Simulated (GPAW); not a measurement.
## Optical response of CsSnI3

Aim: the dielectric function of CsSnI3, and the optical constants that follow from it. The cell comes from an older database entry, whose edges can differ from later determinations, mostly by under a per cent.

Method: DFT, PBE, plane-wave PAW (GPAW data sets), scalar-relativistic, RPA, optical limit, in GPAW 26.7.0.

The database entry behind the starting cell lists a temperature of 500 K, so it need not match the best structure at ambient conditions.

## 1. The starting structure

The structure is cubic, space group Pm-3m (No. 221). Conventional cell: a = 6.206 Å, b = 6.206 Å, c = 6.206 Å, α = 90.00°, β = 90.00°, γ = 90.00°. Nearest to Cs lie 12 I at 4.39 Å. Nearest to I lie 2 Sn at 3.10 Å and 4 Cs at 4.39 Å. Nearest to Sn lie 6 I at 3.10 Å. Farther neighbours and most contacts between anions are not listed.

As a file:

```cif
data_structure
_symmetry_space_group_name_H-M 'P 1'
_symmetry_Int_Tables_number 1
_cell_length_a 6.2057
_cell_length_b 6.2057
_cell_length_c 6.2057
_cell_angle_alpha 90.000
_cell_angle_beta 90.000
_cell_angle_gamma 90.000
_cell_volume 238.99
loop_
_atom_site_label
_atom_site_type_symbol
_atom_site_fract_x
_atom_site_fract_y
_atom_site_fract_z
_atom_site_occupancy
Cs1 Cs 0.00000 0.00000 0.00000 1
I2 I 0.50000 0.50000 0.00000 1
I3 I 0.50000 0.00000 0.50000 1
I4 I 0.00000 0.50000 0.50000 1
Sn5 Sn 0.50000 0.50000 0.50000 1
```

## 2. Ground state

First the ground state: is it a metal or has it a gap?

This step: DFT, PBE, plane-wave PAW (GPAW data sets), scalar-relativistic, ground state (GPAW 26.7.0).

gs.py reads:

```python
from ase import Atoms
from ase.dft.bandgap import bandgap
from gpaw import GPAW, PW, FermiDirac

atoms = Atoms(['Cs', 'I', 'I', 'I', 'Sn'],
              cell=[[6.205700000000, 0.000000000000, 0.000000000000],
                    [0.000000000000, 6.205700000000, 0.000000000000],
                    [0.000000000000, 0.000000000000, 6.205700000000]],
              scaled_positions=[[0.000000000000, 0.000000000000, 0.000000000000],
                                [0.500000000000, 0.500000000000, 0.000000000000],
                                [0.500000000000, 0.000000000000, 0.500000000000],
                                [0.000000000000, 0.500000000000, 0.500000000000],
                                [0.500000000000, 0.500000000000, 0.500000000000]],
              pbc=[True, True, True])
atoms.calc = GPAW(mode=PW(500), xc='PBE', kpts={'size': (4, 4, 4), 'gamma': True},
                  occupations=FermiDirac(0.05), maxiter=150, txt='gs.txt')
print('energy (eV)', atoms.get_potential_energy())
print('Fermi level (eV)', atoms.calc.get_fermi_level())
print('valence electrons', atoms.calc.get_number_of_electrons())
print('gap (eV)', bandgap(atoms.calc, output=None)[0])
print('direct gap (eV)', bandgap(atoms.calc, direct=True, output=None)[0])
atoms.calc.write('gs.gpw')
```

Started as:

```
$ OMP_NUM_THREADS=1 python gs.py
```

Numbers of over 12 decimals in the logs are rounded to 6 here.

Output:

```text
__  _  _
 | _ |_)|_||  |
 |__||  | ||/\| - 26.7.0

Versions:
  Python: 3.12.14
  ASE:    3.29.0
  Numpy:  2.5.5
  Scipy:  1.18.1
  Libxc:  7.0.0

Input parameters:
  mode=PW(ecut=500.0),
  kpts=MonkhorstPack(size=(4, 4, 4), gamma=True),
  maxiter=150,
  occupations=Occupations(name='fermi-dirac', width=0.05, fixmagmom=False),
  xc=XC(name='PBE')

Diagonalizing LCAO Hamiltonian
Converting LCAO to pw mode
     .--------------.
    /|              |
   / |              |
  /  |              |
 *   |              |
 |   |              |
 | I |     Sn       |
 |   |              |
 |   .---I----------.
 |  /              /
 | /       I      /
 |/              /
 Cs-------------*

Atoms  # Å, Bohr magnetons
|   | symbol |        x |        y |        z |    initial magnetic moments |
| 0 |     Cs | 0.000000 | 0.000000 | 0.000000 | ( 0.0000,  0.0000,  0.0000) |
| 1 |      I | 3.102850 | 3.102850 | 0.000000 | ( 0.0000,  0.0000,  0.0000) |
| 2 |      I | 3.102850 | 0.000000 | 3.102850 | ( 0.0000,  0.0000,  0.0000) |
| 3 |      I | 0.000000 | 3.102850 | 3.102850 | ( 0.0000,  0.0000,  0.0000) |
| 4 |     Sn | 3.102850 | 3.102850 | 3.102850 | ( 0.0000,  0.0000,  0.0000) |

Unit cell  # Å
| periodic |        x |        y |        z |  lengths |    angles |
|      yes | 6.205700 | 0.000000 | 0.000000 | 6.205700 | 90.000000 |
|      yes | 0.000000 | 6.205700 | 0.000000 | 6.205700 | 90.000000 |
|      yes | 0.000000 | 0.000000 | 6.205700 | 6.205700 | 90.000000 |

Number of symmetries: 48
Symmetry operations  # r_c * U_cc + t_c -> r_c
|    | kind |            matrix            |
|  0 |  E   |  1, 0, 0,  0, 1, 0,  0, 0, 1 |
|  1 |  σ   |  1, 0, 0,  0, 1, 0,  0, 0,-1 |
|  2 |  σ   |  1, 0, 0,  0, 0, 1,  0, 1, 0 |
|  3 |  C4  |  1, 0, 0,  0, 0, 1,  0,-1, 0 |
|  4 |  C4  |  1, 0, 0,  0, 0,-1,  0, 1, 0 |
|  5 |  σ   |  1, 0, 0,  0, 0,-1,  0,-1, 0 |
|  6 |  σ   |  1, 0, 0,  0,-1, 0,  0, 0, 1 |
|  7 |  C2  |  1, 0, 0,  0,-1, 0,  0, 0,-1 |
|  8 |  σ   |  0, 1, 0,  1, 0, 0,  0, 0, 1 |
|  9 |  C2  |  0, 1, 0,  1, 0, 0,  0, 0,-1 |
| 10 |  C3  |  0, 1, 0,  0, 0, 1,  1, 0, 0 |
| 11 |  S6  |  0, 1, 0,  0, 0, 1, -1, 0, 0 |
| 12 |  S6  |  0, 1, 0,  0, 0,-1,  1, 0, 0 |
| 13 |  C3  |  0, 1, 0,  0, 0,-1, -1, 0, 0 |
| 14 |  C4  |  0, 1, 0, -1, 0, 0,  0, 0, 1 |
| 15 |  S4  |  0, 1, 0, -1, 0, 0,  0, 0,-1 |
| 16 |  C3  |  0, 0, 1,  1, 0, 0,  0, 1, 0 |
| 17 |  S6  |  0, 0, 1,  1, 0, 0,  0,-1, 0 |
| 18 |  σ   |  0, 0, 1,  0, 1, 0,  1, 0, 0 |
| 19 |  C4  |  0, 0, 1,  0, 1, 0, -1, 0, 0 |
| 20 |  C2  |  0, 0, 1,  0,-1, 0,  1, 0, 0 |
| 21 |  S4  |  0, 0, 1,  0,-1, 0, -1, 0, 0 |
| 22 |  S6  |  0, 0, 1, -1, 0, 0,  0, 1, 0 |
| 23 |  C3  |  0, 0, 1, -1, 0, 0,  0,-1, 0 |
| 24 |  S6  |  0, 0,-1,  1, 0, 0,  0, 1, 0 |
| 25 |  C3  |  0, 0,-1,  1, 0, 0,  0,-1, 0 |
| 26 |  C4  |  0, 0,-1,  0, 1, 0,  1, 0, 0 |
| 27 |  σ   |  0, 0,-1,  0, 1, 0, -1, 0, 0 |
| 28 |  S4  |  0, 0,-1,  0,-1, 0,  1, 0, 0 |
| 29 |  C2  |  0, 0,-1,  0,-1, 0, -1, 0, 0 |
| 30 |  C3  |  0, 0,-1, -1, 0, 0,  0, 1, 0 |
| 31 |  S6  |  0, 0,-1, -1, 0, 0,  0,-1, 0 |
| 32 |  C4  |  0,-1, 0,  1, 0, 0,  0, 0, 1 |
| 33 |  S4  |  0,-1, 0,  1, 0, 0,  0, 0,-1 |
| 34 |  S6  |  0,-1, 0,  0, 0, 1,  1, 0, 0 |
| 35 |  C3  |  0,-1, 0,  0, 0, 1, -1, 0, 0 |
| 36 |  C3  |  0,-1, 0,  0, 0,-1,  1, 0, 0 |
| 37 |  S6  |  0,-1, 0,  0, 0,-1, -1, 0, 0 |
| 38 |  σ   |  0,-1, 0, -1, 0, 0,  0, 0, 1 |
| 39 |  C2  |  0,-1, 0, -1, 0, 0,  0, 0,-1 |
| 40 |  σ   | -1, 0, 0,  0, 1, 0,  0, 0, 1 |
| 41 |  C2  | -1, 0, 0,  0, 1, 0,  0, 0,-1 |
| 42 |  C2  | -1, 0, 0,  0, 0, 1,  0, 1, 0 |
| 43 |  S4  | -1, 0, 0,  0, 0, 1,  0,-1, 0 |
| 44 |  S4  | -1, 0, 0,  0, 0,-1,  0, 1, 0 |
| 45 |  C2  | -1, 0, 0,  0, 0,-1,  0,-1, 0 |
| 46 |  C2  | -1, 0, 0,  0,-1, 0,  0, 0, 1 |
| 47 |  i   | -1, 0, 0,  0,-1, 0,  0, 0,-1 |

BZ-sampling:
  Number of BZ points: 64
  Number of IBZ points: 10

  Monkhorst-Pack size: [4, 4, 4]
  Monkhorst-Pack shift: [0.125, 0.125, 0.125]

K-points  # in reciprocal-cell coordinates
|   |                                coordinates |     weight |
| 0 | (  0.00000000,   0.00000000,   0.00000000) | 0.01562500 |
| 1 | (  0.25000000,   0.00000000,   0.00000000) | 0.09375000 |
| 2 | (  0.25000000,   0.25000000,   0.00000000) | 0.18750000 |
| 3 | (  0.25000000,   0.25000000,   0.25000000) | 0.12500000 |
| 4 | (  0.50000000,   0.00000000,   0.00000000) | 0.04687500 |
| 5 | (  0.50000000,   0.25000000,   0.00000000) | 0.18750000 |
| 6 | (  0.50000000,   0.25000000,   0.25000000) | 0.18750000 |
| 7 | (  0.50000000,   0.50000000,   0.00000000) | 0.04687500 |
| 8 | (  0.50000000,   0.50000000,   0.25000000) | 0.09375000 |
| 9 | (  0.50000000,   0.50000000,   0.50000000) | 0.01562500 |

Plane wave coefficients: 6090
Cutoff: 500.0 eV

Spin-components: 1 (collinear spins)
Bands:           26
Projectors:      26
Spin-degeneracy: 2
Datatype:        complex128

Parallelization:
  kpt:    1
  domain: 1
  band:   1

Density:
  Valence electrons: 44.0
  Components: 1
  Grid points: [35 35 35]
  Charge: 0.0  # |e|

Potential:
  Grid points: [35 35 35]

species:
  Cs:
    name:    Caesium
    id:
    Z:       55.0
    valence: 9
    core:    46
    charge:  0.0  # [|e|]
    compensation charges:
      type: gauss
      rc: 0.33  # [Å]
      lmax: 2
    cutoffs:
      filter: 2.06  # [Å]
      core: 2.51  # [Å]
    projectors
    | kind |    occ | energy [eV] | rcut [Å] |
    |   5s |  2.000 |     -26.706 |    1.164 |
    |   6s |  1.000 |      -2.085 |    1.164 |
    |   5p |  6.000 |     -13.523 |    1.058 |
    |    p |        |      13.688 |    1.058 |
    |    d |        |       0.000 |    1.058 |

    Using partial waves for Cs as LCAO basis

  I:
    name:    Iodine
    id:
    Z:       53.0
    valence: 7
    core:    46
    charge:  0.0  # [|e|]
    compensation charges:
      type: gauss
      rc: 0.37  # [Å]
      lmax: 2
    cutoffs:
      filter: 2.06  # [Å]
      core: 2.90  # [Å]
    projectors
    | kind |    occ | energy [eV] | rcut [Å] |
    |   5s |  2.000 |     -17.382 |    1.164 |
    |   5p |  5.000 |      -7.088 |    1.164 |
    |    s |        |       9.829 |    1.164 |
    |    p |        |      20.123 |    1.164 |
    |    d |        |       0.000 |    1.164 |

    Using partial waves for I as LCAO basis

  Sn:
    name:    Tin
    id:
    Z:       50.0
    valence: 14
    core:    36
    charge:  0.0  # [|e|]
    compensation charges:
      type: gauss
      rc: 0.38  # [Å]
      lmax: 2
    cutoffs:
      filter: 2.23  # [Å]
      core: 2.35  # [Å]
    projectors
    | kind |    occ | energy [eV] | rcut [Å] |
    |   5s |  2.000 |     -10.538 |    1.201 |
    |   5p |  2.000 |      -3.696 |    1.270 |
    |   4d | 10.000 |     -25.845 |    1.185 |
    |    s |        |      16.674 |    1.201 |
    |    p |        |      23.515 |    1.270 |
    |    d |        |       1.367 |    1.185 |

    Using partial waves for Sn as LCAO basis

Reference energy: -960433.156792  # eV

eigensolver:
  PPCG
  Converge bands: occupied
  niter=2

density mixing:
  MSR1-Mixer
  Pratt-step length: 0.05
  Maximum mixing coefficient: 0.75
  Old densities: 10
  SVD Regularization: 0.005
  Good broyden scale: 1.0
  Trust region scale: 1.0
  Backstep threshold: 4.0
  History deletion threshold: 6.0
  Fourier metric: weight=20.0, sigma=0.015

occupation numbers:
  Fermi-Dirac:
    width: 0.0500  # eV

poisson solver:
  ecut: 4000.0  # eV

xc functional:
  name: PBE with 2 nearest neighbor stencil

convergence criteria:
- Maximum [total energy] change in last 3 cyles: 0.0005 eV / valence electron
- Maximum integral of absolute [dens]ity change: 0.0001 electrons / valence electron
- Maximum integral of absolute [eigenst]ate change: 4e-08 eV^2 / valence electron
maximum number of iterations: 150

SCF iterations
|iter     |      energy | eigst |  dens |
|iter:   1||  -14.360065 | -0.35 |       |
|iter:   2||  -14.309153 | -2.29 | -1.37 |
|iter:   3||  -14.063601 | -2.06 | -1.41 |
|iter:   4||  -14.062445 | -3.49 | -1.99 |
|iter:   5||  -14.063467c| -4.37 | -2.37 |
|iter:   6||  -14.063600c| -5.33 | -3.05 |
|iter:   7||  -14.063610c| -6.49 | -3.66 |
|iter:   8||  -14.063610c| -7.45c| -4.26c|

Converged in 8 steps
SCF loop duration: 21.726 s (2.716 s/step)
Energy contributions relative to reference atoms: (reference = -960433.156792)

Energy contributions:
  Kinetic:          25.573772
  Coulomb:         -25.438813
  Zero:             -0.084218
  External:          0.000000
  Xc:              -14.113759
  Entropy:          -0.001185
  Spinorbit:         0.000000
  ----------------------------
  Free energy:     -14.064203
  Extrapolated:    -14.063610

dipole moment: (-65.277215, -65.277215, -65.277215)  # |e|*Ang

Fermi level: 3.604
Eigenvalues  # (at kpt = [0.000, 0.000, 0.000])
| band index |      eig [eV] | occ [0-2] |
|          0 |       -18.820 |     2.000 |
|        ... |               |           |
|         14 |        -1.260 |     2.000 |
|         15 |        -1.260 |     2.000 |
|         16 |         1.132 |     2.000 |
|         17 |         1.132 |     2.000 |
|         18 |         1.132 |     2.000 |
|         19 |         1.289 |     2.000 |
|         20 |         1.289 |     2.000 |
|         21 |         1.289 |     2.000 |
|         22 |         5.662 |     0.000 |
|         23 |         8.179 |     0.000 |
|         24 |         8.179 |     0.000 |
|         25 |         8.179 |     0.000 |

Gap: 0.284 eV
Transition (v -> c):
  (s=0, k=9, n=21, [0.50, 0.50, 0.50]) -> (s=0, k=9, n=22, [0.50, 0.50, 0.50])
No difference between direct/indirect transitions

--- standard output ---
energy (eV) -14.063610
Fermi level (eV) 3.603817
valence electrons 44.0
gap (eV) 0.284015
direct gap (eV) 0.284015
```

Wall time 24 s (1 thread of Arm Neoverse V2, shared host); peak memory 0.24 GiB.

Read-outs, printed or worked out from the files:

* energy: -14.06 eV
* Fermi energy: 3.604 eV
* gap on the k-mesh: 0.2840 eV
* direct gap on the mesh: 0.2840 eV
* electrons: 44

There is a gap, 0.28 eV on this mesh (points off the mesh can give less), so no carriers' term is needed.

## 3. Bands for the response

The response needs many more empty bands than the density does.

This step: DFT, PBE, plane-wave PAW (GPAW data sets), scalar-relativistic, bands at fixed density (GPAW 26.7.0).

nscf.py reads:

```python
from ase.dft.bandgap import bandgap
from gpaw import GPAW, FermiDirac

calc = GPAW('gs.gpw').fixed_density(kpts={'size': (5, 5, 5), 'gamma': True}, nbands=103, convergence={'bands': 97},
                                    occupations=FermiDirac(0.001), txt='nscf.txt')
print('gap (eV)', bandgap(calc, output=None)[0])
print('direct gap (eV)', bandgap(calc, direct=True, output=None)[0])
print('top band over the Fermi level (eV)', min(calc.get_eigenvalues(kpt=k)[96] for k in range(len(calc.get_ibz_k_points()))) - calc.get_fermi_level())
calc.write('full.gpw', mode='all')
```

Started as:

```
$ OMP_NUM_THREADS=1 python nscf.py
```

Output:

```text
Diagonalizing LCAO Hamiltonian
Converting LCAO to pw mode
convergence criteria:
- Maximum integral of absolute [eigenst]ate change: 4e-08 eV^2 / valence electron
maximum number of iterations: 150

SCF iterations
|iter     |      energy | eigst |  dens |
|iter:   1||             | +3.71 |       |
|iter:   2||             | +2.44 |       |
|iter:   3||             | +1.54 |       |
|iter:   4||             | +0.61 |       |
|iter:   5||             | -0.09 |       |
|iter:   6||             | -0.55 |       |
|iter:   7||             | -0.95 |       |
|iter:   8||             | -1.26 |       |
|iter:   9||             | -1.56 |       |
|iter:  10||             | -1.80 |       |
|iter:  11||             | -2.02 |       |
|iter:  12||             | -2.22 |       |
|iter:  13||             | -2.43 |       |
|iter:  14||             | -2.62 |       |
|iter:  15||             | -2.81 |       |
|iter:  16||             | -3.04 |       |
[...]
|iter:  28||             | -6.05 |       |
|iter:  29||             | -6.29 |       |
|iter:  30||             | -6.47 |       |
|iter:  31||             | -6.66 |       |
|iter:  32||             | -6.84 |       |
|iter:  33||             | -7.06 |       |
|iter:  34||             | -7.20 |       |
|iter:  35||             | -7.36 |       |
|iter:  36||             | -7.51c|       |
SCF steps: 36
  __  _  _
 | _ |_)|_||  |
 |__||  | ||/\| - 26.7.0

Versions:
  Python: 3.12.14
  ASE:    3.29.0
  Numpy:  2.5.5
  Scipy:  1.18.1
  Libxc:  7.0.0

Input parameters:
  mode=PW(ecut=500.0),
  convergence={'bands': 97},
  gpts=array([35, 35, 35]),
  kpts=MonkhorstPack(size=(5, 5, 5), gamma=True),
  maxiter=150,
  nbands=103,
  occupations=Occupations(name='fermi-dirac', width=0.001, fixmagmom=False),
  parallel={},
  xc=XC(name='PBE')

--- standard output ---
gap (eV) 1.734177
direct gap (eV) 1.734177
top band over the Fermi level (eV) 22.877614
```

Elapsed: 6.1 min, on 1 thread; peak memory 0.35 GiB.

Read-outs, printed or worked out from the files:

```
gap on the k-mesh      : 1.734 eV
direct gap on the mesh : 1.734 eV
```

(Continued in part 2 of 2.)

[Machine, clock and banner lines and Python warnings are left out of the logs.]

[Logs are printed without paths, hosts, clocks, repeated set-up lines and the standing remarks that a program may print on its own settings, such as how far it seeks lower states.]

[Hosts, paths, dates, database ids (printed as entryN), source tags and the programs' standing remarks are cut or masked in the printed files.]
